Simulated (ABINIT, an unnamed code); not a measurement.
# Do two plane-wave codes agree on Ga2O3 (C2/m)?, part 2 of 3

Wanted: a cross-check of GW on Ga2O3 (C2/m) between programs and kinds of potentials.

ABINIT 10.8.3 and the unnamed code; PBE and many-body steps on it, plane waves. Known limits of the many-body steps: not at the basis limit; no spin-orbit coupling; coarse k mesh.

So far. Step 3 (Screening, 4×4×2 mesh, 156 bands, screening to 114.3 eV): Local fields lower ε∞ by 5 %. On a Γ-centred mesh this coarse the value itself is usually too large, while a short band sum pulls it down. Step 4 (ABINIT, norm-conserving, Godby-Needs plasmon pole): The gap on the mesh goes from 2.46 eV to 4.05 eV, a correction of +1.58 eV.

## (6) ABINIT, norm-conserving, contour deformation

This step: G0W0 on PBE, plane waves, norm-conserving pseudopotentials.

run.abi

```
acell 3*1.0 Angstrom
rprim 
  6.107000000000 -1.518550000000 0.000000000000
  6.107000000000 1.518550000000 0.000000000000
  -1.385988895900 0.000000000000 5.630008738000
ntypat 2
znucl 31 8
natom 10
typat 1 1 1 1 2 2 2 2 2 2
xred 
  0.090500000000 0.090500000000 0.794600000000
  0.909500000000 0.909500000000 0.205400000000
  0.658660000000 0.658660000000 0.314020000000
  0.341340000000 0.341340000000 0.685980000000
  0.164500000000 0.164500000000 0.109800000000
  0.835500000000 0.835500000000 0.890200000000
  0.173300000000 0.173300000000 0.563200000000
  0.826700000000 0.826700000000 0.436800000000
  0.495900000000 0.495900000000 0.256600000000
  0.504100000000 0.504100000000 0.743400000000
pp_dirpath "pseudos"
pseudos "Ga.upf, O.upf"
ecut 45
ngkpt 4 4 2
nshiftk 1
shiftk 0 0 0
kptopt 1
chksymbreak 0
istwfk *1
occopt 1
irdwfk 1
optdriver 4
nband 156
gwcalctyp 2
ecutsigx 45
symsigma 1
nkptgw 2
kptgw 
  0.5000000000 0.5000000000 0.5000000000
  0.0000000000 0.0000000000 0.0000000000
bdgw 
  59 62
  59 62
ecuteps 4.2
irdscr 1
gwmem 01
indata_prefix "in"
outdata_prefix "out"
tmpdata_prefix "tmp"
```

The run is started by

```
$ OMP_NUM_THREADS=1 mpirun -n 16 abinit run.abi > log
```

Numbers of over 12 decimals in the logs are rounded to 6 here.

Log:

```text
.Version 10.8.3 of ABINIT. v10.8.2 released Aug 2026.

 Symmetries : space group C2/m (# 12); Bravais mC (1-face-center monocl.)
[... echo of the input left out ...]
== DATASET  1 ==================================================================
-   mpi_nproc: 16, omp_nthreads: 1 (-1 if OMP is not activated)

--- !DatasetInfo
iteration_state: {dtset: 1, }
dimensions: {natom: 10, nkpt: 14, mband: 156, nsppol: 1, nspinor: 1, nspden: 1, mpw: 10196, }
cutoff_energies: {ecut:  45.0, pawecutdg:  -1.0, }
electrons: {nelect:   1.20000000E+02, charge:   0.00000000E+00, occopt:   1.00000000E+00, tsmear:   1.00000000E-02, }

 SIGMA: Calculation of the GW corrections

 Based on a program developped by R.W. Godby, V. Olevano, G. Onida, and L. Reining.
 Incorporated in ABINIT by V. Olevano, G.-M. Rignanese, and M. Torrent.
.Using double precision arithmetic ; gwpc =  8

[... cell and pseudopotentials left out ...]
--------------------------------------------------------------------------------

 ==== K-mesh for the wavefunctions ====
 Number of points in the irreducible wedge :    14
[... list of points left out ...]
 Together with  4 symmetry operations and time-reversal symmetry
 yields    32 points in the full Brillouin Zone.

 ==== Q-mesh for screening function ====
 Number of points in the irreducible wedge :    14
[... list of points left out ...]
 Together with  4 symmetry operations and time-reversal symmetry
 yields    32 points in the full Brillouin Zone.

 vcoul_init : cutoff-mode = AUXILIARY_FUNCTION
 q-points for optical limit:   1
     1)      0.000010    0.000020    0.000030
 setmesh: FFT mesh size selected  =    72x   72x   72
          total number of points  =       373248

 Number of electrons calculated from density =  120.0000; Expected =  120.0000
[...]
number of omega for Sigma on real axis              0
 max omega for Sigma on real axis  [eV]           0.00
 zcut for avoiding poles [eV]                     0.10

 EPSILON^-1 parameters (SCR file):
 dimension of the eps^-1 matrix on file            295
 dimension of the eps^-1 matrix used               295
 number of plane-waves for wavefunctions         10161
 number of bands                                   156
 number of q-points in IBZ                          14
 number of frequencies                              24
 number of real frequencies                         16
 number of imag frequencies                          8

 matrix elements of self-energy operator (all in [eV])

 Perturbative Calculation

--- !SelfEnergy_ee
iteration_state: {dtset: 1, }
kpoint     : [   0.500,    0.500,    0.500, ]
spin       : 1
KS_gap     :    5.235
QP_gap     :    7.271
Delta_QP_KS:    2.036
data: !SigmaeeData |
     Band     E0 <VxcDFT>   SigX SigC(E0)      Z dSigC/dE  Sig(E)    E-E0       E
       59   4.568 -20.571 -26.474   5.111   0.762  -0.312 -21.175  -0.604   3.964
       59   0.000   0.000   0.000  -0.000   0.000   0.000  -0.000  -0.000  -0.000
       60   5.156 -20.427 -26.459   5.269   0.759  -0.317 -21.006  -0.579   4.576
[...]
--- !SelfEnergy_ee
iteration_state: {dtset: 1, }
kpoint     : [   0.000,    0.000,    0.000, ]
spin       : 1
KS_gap     :    2.480
QP_gap     :    4.041
Delta_QP_KS:    1.561
data: !SigmaeeData |
     Band     E0 <VxcDFT>   SigX SigC(E0)      Z dSigC/dE  Sig(E)    E-E0       E
[...]
62  10.904 -15.896 -10.510  -3.521   0.809  -0.236 -14.388   1.508  12.412
       62   0.000   0.000   0.000  -0.001   0.000   0.000  -0.001  -0.001  -0.001

== END DATASET(S) ==============================================================
================================================================================

 -outvars: echo values of variables after computation  --------
           etotal      0.0000000000E+00
            nband         156
             nkpt          14
          spgroup          12
 [... the other variables as echoed above ...]

 Calculation completed.
```

Numbers from this step:

```
G0W0 gap on the points computed              : 4.025 eV
starting gap on the mesh                     : 2.462 eV
k of the valence top                         : 0.5, 0.5, 0.5
k of the conduction bottom                   : 0, 0, 0
Z at the valence top                         : 0.759
Z at the conduction bottom                   : 0.825
least direct G0W0 gap on the computed points : 4.040 eV
```

Against G0W0 in ABINIT (4×4×2 mesh, 156 bands, screening to 114.3 eV, Godby-Needs plasmon pole), the gap moves by −0.021 eV.

## (7) the unnamed code, norm-conserving, Godby-Needs plasmon pole

This step: unnamed code; G0W0 on PBE, plane waves, norm-conserving pseudopotentials.

Now the one-shot GW correction: screening in the RPA, then the self-energy of the levels asked for.

input.yaml

```yaml
crystal:
  lattice:
    - [6.107, -1.51855, 0.0]
    - [6.107, 1.51855, 0.0]
    - [-1.3859888959, 0.0, 5.630008738]
  atoms:
    - { symbol: Ga, position: [0.0905, 0.0905, 0.7946] }
    - { symbol: Ga, position: [0.9095, 0.9095, 0.2054] }
    - { symbol: Ga, position: [0.65866, 0.65866, 0.31402] }
    - { symbol: Ga, position: [0.34134, 0.34134, 0.68598] }
    - { symbol: O, position: [0.1645, 0.1645, 0.1098] }
    - { symbol: O, position: [0.8355, 0.8355, 0.8902] }
    - { symbol: O, position: [0.1733, 0.1733, 0.5632] }
    - { symbol: O, position: [0.8267, 0.8267, 0.4368] }
    - { symbol: O, position: [0.4959, 0.4959, 0.2566] }
    - { symbol: O, position: [0.5041, 0.5041, 0.7434] }
kpoints:
  mp_grid: { grid: [4, 4, 2] }
hamiltonian:
  xc: pbe
  pseudopotentials: { kind: nc, accuracy: stringent }
scf:
  occupations: { method: fixed }
gw:
  n_empty_bands: 96
  ecut_chi: 114.29
  qp_bands: [v2, c2]
  qp_kpoints: [[0.5, 0.5, 0.5], [0.0, 0.0, 0.0]]
  screening: { model: godby_needs }
  pair_densities: pseudo
  plasmon_pole_fit_frequency: 39.8061
basis:
  ecutwfc: 1224.51
```

The run is started by

```
$ dft run input.yaml --threads 16 --pin off --max-ram 29491MiB --backend cpu --events-out ev --progress --plain --runs-dir out
```

Log:

```text
Warning: basis.ecutwfc = 1224.51 eV is below the records' recommended 1551.049016 eV, and the density's cutoff is lower with it unless basis.ecutrho_ratio is high enough to keep the records' density cutoff: compare with a run at a higher cutoff
Warning: basis.ecutrho_ratio 4 (ecutrho = 4898.04 eV, dense FFT grid 72×72×72): the grid does not resolve the core-correction charge of Ga (measure 0.10 e/Å^2.5); warned from 0.08. The energy and each atom's force then go with where the atoms sit on the grid: [figures from the program's tests cut] If this deck is also warned that a cutoff or its ratio is below what is recommended, mend that before anything below. First try basis.xc_grid, which is 1 on this run (the dense grid itself), where it is not refused (2, then 3). Above 1 the core-correction charge is laid on the exchange–correlation grid, and this warning is never given, whether or not the level is enough: [rest of the remark cut]
Engine: dft, aarch64-unknown-linux-gnu
Pseudopotentials: kind: nc
Pseudopotential: Ga, nc, valence charge 21, recommended cutoff 1551.049016 eV (normal), Ga.nc.paw (PseudoDojo's, or run here from an input of PseudoDojo's; its table is named by hamiltonian.pseudopotentials.accuracy)
Pseudopotential: O, nc, valence charge 6, recommended cutoff 1251.723767 eV (normal), O.nc.paw (PseudoDojo's, or run here from an input of PseudoDojo's; its table is named by hamiltonian.pseudopotentials.accuracy)
Functional definition: PBE
  parameter kappa = 0.804
  parameter beta = 0.066725
  exchange = pbe_x(kappa = kappa, mu = beta*pi^2/3)
  correlation = pbe_c(beta = beta)
Crystal: 10 atoms, lattice volume = 104.423 Å³
Basis set: ecut = 1224.51 eV, 10161 PW (Γ)
Bands: 72, of which v1, the nominal top of the filled ones, is band 60 counted from 1 (59 counted from 0)
Symmetry: 4 space group operations
Space group: C2/m (ITA 12), of the structure as read, at distance tolerance 4.7e-5 Å
k-points: 14 of 32
Non-local potential: Ga, projectors of the file, l = 0: 2, l = 1: 2, l = 2: 2
Non-local potential: O, projectors of the file, l = 0: 2, l = 1: 2, l = 2: 1
Initial density: superposition of atomic densities (chi_scale 0.1, normalization cell, long waves kept (reshape's long-wave potential 0.04 eV rms))
Initial wavefunctions: pseudopotential atomic-orbital guess
Functional: x = pbe(κ = 0.804, μ = 0.219515), c = pbe(β = 0.066725)
SCF iter   1: F=—  HF=-29742.841819 eV  |F-HF|=—  |Δ(HF+E_count)|=         —  Δρ=1.35e-1  dr2=7.93e0  ethr=3.10e-3  ⟨swp⟩=5.1  Hψ=3193  notcnv=0  defer=140
preconditioner: auto → Resta (q_TF=auto, 2.792 Å⁻¹)  ε∞=4.0  [insulator: Δε(μ)=2.426 eV  Ē_g=19.673 eV  n_scr=42 (ndim 8)  ℏωp=34.1 eV  f_vac=0.002  ε∞_Penn≈4.0]
SCF iter   2: F=—  HF=-29740.148520 eV  |F-HF|=—  |Δ(HF+E_count)|=    2.69e0  Δρ=5.01e-2  dr2=1.27e0  ethr=3.10e-3  ⟨swp⟩=3.0  Hψ=2520  notcnv=0  defer=140
SCF iter   3: F=—  HF=-29739.814424 eV  |F-HF|=—  |Δ(HF+E_count)|=   3.34e-1  Δρ=1.45e-2  dr2=1.38e-1  ethr=1.06e-3  ⟨swp⟩=2.4  Hψ=1523  notcnv=0  defer=140
SCF iter   4: F=—  HF=-29739.820903 eV  |F-HF|=—  |Δ(HF+E_count)|=   6.48e-3  Δρ=5.60e-3  dr2=2.52e-2  ethr=1.15e-4  ⟨swp⟩=2.0  Hψ=1561  notcnv=0  defer=140
SCF iter   5: F=—  HF=-29739.819033 eV  |F-HF|=—  |Δ(HF+E_count)|=   1.87e-3  Δρ=1.85e-3  dr2=1.67e-3  ethr=2.10e-5  ⟨swp⟩=2.1  Hψ=1615  notcnv=0  defer=140
SCF iter   6: F=—  HF=-29739.820870 eV  |F-HF|=—  |Δ(HF+E_count)|=   1.84e-3  Δρ=4.66e-4  dr2=1.36e-4  ethr=1.40e-6  ⟨swp⟩=2.0  Hψ=1674  notcnv=0  defer=140
SCF iter   7: F=—  HF=-29739.820952 eV  |F-HF|=—  |Δ(HF+E_count)|=   8.14e-5  Δρ=1.67e-4  dr2=1.96e-5  ethr=1.13e-7  ⟨swp⟩=2.0  Hψ=1538  notcnv=0  defer=117
SCF iter   8: F=—  HF=-29739.820966 eV  |F-HF|=—  |Δ(HF+E_count)|=   1.46e-5  Δρ=4.05e-5  dr2=9.98e-7  ethr=1.63e-8  ⟨swp⟩=2.0  Hψ=1561  notcnv=0  defer=83
SCF iter   9: F=—  HF=-29739.820967 eV  |F-HF|=—  |Δ(HF+E_count)|=   1.00e-6  Δρ=2.62e-5  dr2=5.23e-7  ethr=8.32e-10  ⟨swp⟩=2.0  Hψ=1545  notcnv=0  defer=83
SCF iter  10: F=-29739.820967 eV  HF=-29739.820967 eV  |F-HF|=2.39e-8  |Δ(HF+E_count)|=   5.14e-8  Δρ=5.78e-6  dr2=1.75e-8  ethr=8.33e-11  ⟨swp⟩=9.0  Hψ=4359  notcnv=0
SCF 1 converged in 10 iterations: F = -29739.820967 eV  dr2 = 1.75e-8
NSCF: frozen V_eff on 14 k-points
G₀W₀ screening: q 1/14
[... further progress lines ...]
NSCF: frozen V_eff on 1 k-points
NSCF: frozen V_eff on 1 k-points
[...]
SCF converged after 10 iterations
Free energy (F): -29739.820967 eV
Harris-Foulkes:  -29739.820967 eV  (|F-HF|=2.39e-8)
Internal energy: -29739.820967 eV  (E = F + TS)
E sigma→0 (E₀):  -29739.820967 eV
Fermi energy:    9.967683 eV
--- Per-component energies (eV) ---
  E_band       = -2970.167789
  E_kinetic    = 15003.295868
  E_local      = -30278.618234  (includes V_loc(G=0)·N_el)
  E_nonlocal   = -6923.195999
  E_hartree    = 11578.241425
  E_xc         = -3514.130088
  E_vxc        = -3928.131875  (∫ρ·V_xc dr)
  E_ewald      = -15605.413939
  E_smearing   = -0.000000  (= −TS)
  E_closure    = 0.000000  (closes the sum)
  Σ components = -29739.820967   (vs F -29739.820967, Δ=0.00e0)
--- Band table (eV; the first three rows and the last of 14) ---
  k-point 0: bands = [... 56 lower, 9.3130, 9.4988, 9.6880, 9.9487, 12.4258, 15.7113, 16.7481, 16.7794, ... 8 higher]
  k-point 1: bands = [... 56 lower, 9.3249, 9.3427, 9.4670, 9.6730, 14.7881, 14.9108, 16.7396, 17.2365, ... 8 higher]
  k-point 2: bands = [... 56 lower, 8.9248, 9.2391, 9.4511, 9.9227, 14.7482, 16.3118, 16.9758, 18.0187, ... 8 higher]
  k-point 13: bands = [... 56 lower, 9.3333, 9.3618, 9.3796, 9.9677, 15.1998, 15.3301, 16.2681, 16.5587, ... 8 higher]
--- G₀W₀: ω_p = 39.8061 eV, 32 q-points, 96 empty bands' worth ---
  eigenvalues of the whole cell's RPA ε∞ on this k-mesh (on a slab, of 1 + 4πα/V) = 3.8795, 4.0961, 4.3246; static W/v taken at q = 0 is 0.235283
  GN-PPA: 615566/2673925 pairs with Re ω̃² < 0 across q-mesh
    ik  band        ε_KS         Σx   Σc(E_QP)       V_xc       Z   E_QP_lin       E_QP  E_QP is
     0    59      9.6880   -26.1367     5.0539   -20.6159  0.7965     9.2197     9.2210  root
     0    60      9.9487   -26.7699     5.3069   -20.9732  0.7965     9.4575     9.4589  root
     0    61     12.4258   -10.9106    -3.1531   -15.1088  0.8456    13.4742    13.4709  root
     0    62     15.7113   -10.5227    -3.7726   -15.8984  0.8383    17.3246    17.3143  root
    13    59      9.3796   -26.2731     5.1792   -20.5677  0.7971     8.8520     8.8534  root
    13    60      9.9677   -26.2534     5.3379   -20.4236  0.7947     9.4743     9.4757  root
    13    61     15.1998   -11.9175    -3.3976   -16.8678  0.8349    16.7613    16.7525  root
    13    62     15.3301   -11.2323    -3.5001   -16.2574  0.8339    16.8641    16.8550  root
```

Run time: 2 min. Hardware: 16 threads; peak memory 3.1 GiB; 31 min of CPU time.

In the SCF lines HF is the Harris–Foulkes energy and dr2 the Hartree energy of the density residual, in eV; the loop may stop once dr2 is under the threshold and the program's other checks hold. Hψ counts applications of the Hamiltonian.

Numbers from this step:

* G0W0 gap on the points computed: 3.995 eV
* starting gap on the mesh: 2.458 eV
* Z at the valence top: 0.7947
* Z at the conduction bottom: 0.8456
* k of the valence top: -0.5, -0.5, -0.5
* k of the conduction bottom: 0, 0, 0
* gap by the linearised equation: 4.000 eV

Against G0W0 in ABINIT (4×4×2 mesh, 156 bands, screening to 114.3 eV, Godby-Needs plasmon pole), the gap moves by −0.051 eV.

(Continued in part 3 of 3.)

[Paths, hosts, dates, memory and timing lines, banners, echoed tables and standing remarks are left out of the program output.]

[Logs are printed without paths, hosts, clocks, repeated set-up lines and the standing remarks that a program may print on its own settings, such as how far it seeks lower states.]

[Runs of the session that timed out or met a known fault of the program may be left out.]

[Hosts, paths, dates, database ids (printed as entryN), source tags and the programs' standing remarks are cut or masked in the printed files.]

[G0W0 gaps are taken among the corrected bands and points alone; a level outside them can change the order at an edge.]

[Where the unnamed code stands beside ABINIT at settings called matched, ABINIT's density can come from a denser mesh and the files from another edition; pairs whose starting gaps differed by over 0.03 eV were left out, so agreement reads better than it is.]
